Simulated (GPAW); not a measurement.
# Calculated records

## Core-hole calculation of the Se K edge in Se on a S site in Ta2CS2

The cell holds 20 atoms: 8 Ta, 1 Se, 7 S and 4 C. Its edges and angles: a = 6.576 Å, b = 6.576 Å, c = 9.644 Å, α = 109.9°, β = 70.1°, γ = 120.0°. It derives from Ta2CS2. Se on a S site, neutral, in a 20-site supercell of Ta2CS2, atoms relaxed.

| Property | Result |
| --- | --- |
| method | X-ray absorption from dipole matrix elements to empty bands, plane-wave PAW PBE (and 2 further levels or steps) |
| program | GPAW 26.7.0 |
| settings of one run | absorber element Se, edge K, core hole XCH, cutoff 400 eV, 3×3×3 k-mesh, smearing width 0.1 eV, charge keyword -1 e, hole distance 6.576 Å, k mesh spectrum 4×4×4, empty bands 196, core width tabulated 2.33 eV |
| cost | 7 runs, 11 min in all on 4 MPI ranks of AMD EPYC 9R45, shared host (the runs of this entry) |
| notes | The script folds with a Gaussian, whereas the core hole’s own line is a Lorentzian, so the onset is too steep and the first peak too high. |
| absorber and edge | Se K, atom 9 of the ground-state input (counted from 1) |
| surroundings | 3 Ta at 2.62 Å (pyramidal; the defect atom itself) |
| highest intensity below 24 eV | 11.4 eV above the zero, height 1.44 |

The Se K edge of atom 9, with 3 Ta at 2.62 Å (pyramidal; the defect atom itself), has its highest intensity of the first 24 eV at 11.4 eV above the zero, 1.4 times the mean level of the first 20 eV (Gaussian full width 2.33 eV up to 4 eV, rising linearly to 3.5 eV at 25 eV). The S K spectra of the 2 sites differ in shape by up to 4 % r.m.s. after the best shift, and their zeros spread over 0.01 eV.

[Hosts, paths, dates, database ids (printed as entryN), source tags and the programs' standing remarks are cut or masked in the printed files.]

[Lists of maxima count a maximum above −3 eV only where it reaches 4 % of the highest in the window and stands out from its surroundings by 2 % of it (1.5 % where it reaches 55 %); shoulders and weaker maxima are passed over, and of the rest the first, up to two pre-edge ones and the few strongest are named.]
